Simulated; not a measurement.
In doubt: masses and optical values from hybrid runs of this build are listed as unsure (in some of the runs), which bears on the screening that GW takes from such a start.

System: Bi2Te2Se (R-3m).

```
Bi Te Se
1.0
     2.15335    1.24324    9.99847
    -2.15335    1.24324    9.99847
     0.00000   -2.48647    9.99847
Bi Te Se
2 2 1
Direct
  0.60583 0.60583 0.60583
  0.39417 0.39417 0.39417
  0.21441 0.21441 0.21441
  0.78559 0.78559 0.78559
  0.00000 0.00000 0.00000
```

Geometry: measured lattice cell, ions relaxed with r2SCAN; the structure entry is the Materials Project's. The runs that relaxed it are not among those shown. Spin-orbit coupling is left out unless a run names it. PAW set soft_2, made with PBE.

Gaps computed with an electronic-structure code without a self-energy: HSE06 0.47 eV, r2SCAN 0.35 eV and PBE0 0.98 eV.

Question: What gap should G0W0 on HSE06 give (4×4×4 mesh, 443 empty bands, screening to 114 eV, default PAW files)?

About 0.48 eV: on its mesh the run moves the gap from 0.47 eV by +0.01 eV. Among the scalar-relativistic levels given, HSE06 is nearest (−0.01 eV). Bands and cutoff are finite, so the gap is not at the basis limit. The miss can reach some tenths of an eV and take either sign; the mesh is an error of its own. The many-body steps are scalar-relativistic: spin-orbit coupling is not in them.

Wall times in the study that this comes from, which may hold more runs than are used here (Bi2Te2Se, 5 atoms), all on 1 × NVIDIA H100 80GB HBM3 (shared by up to 6 runs) with 3 threads of AMD EPYC 7R13 (Zen 3), shared host:

| run | level | k-mesh | cutoff | empty bands | screening cutoff | frequencies | wall time |
| --- | --- | --- | --- | --- | --- | --- | --- |
| SCF and bands | HSE06 | 4×4×4 | 420 eV | – | – | – | 39 s |
| SCF and bands | r2SCAN | 6×6×6 | 500 eV | – | – | – | 8.3 s |
| G0W0 | HSE06 | 4×4×4 | 420 eV | 443 | 114 eV | contour deformation | 2.6 min |
| SCF and bands | PBE0 | 4×4×4 | 420 eV | – | – | – | 29 s |

[Paths, hosts, dates, memory and timing lines, banners, echoed tables and standing remarks are left out of the program output.]

[Logs are printed without paths, hosts, clocks, repeated set-up lines and the standing remarks that a program may print on its own settings, such as how far it seeks lower states.]

[Runs of the session that timed out or met a known fault of the program may be left out.]

[Cells called generated may have been cut or substituted from an entry of the Crystallography Open Database or the Materials Project.]

[Hosts, paths, dates, database ids (printed as entryN), source tags and the programs' standing remarks are cut or masked in the printed files.]
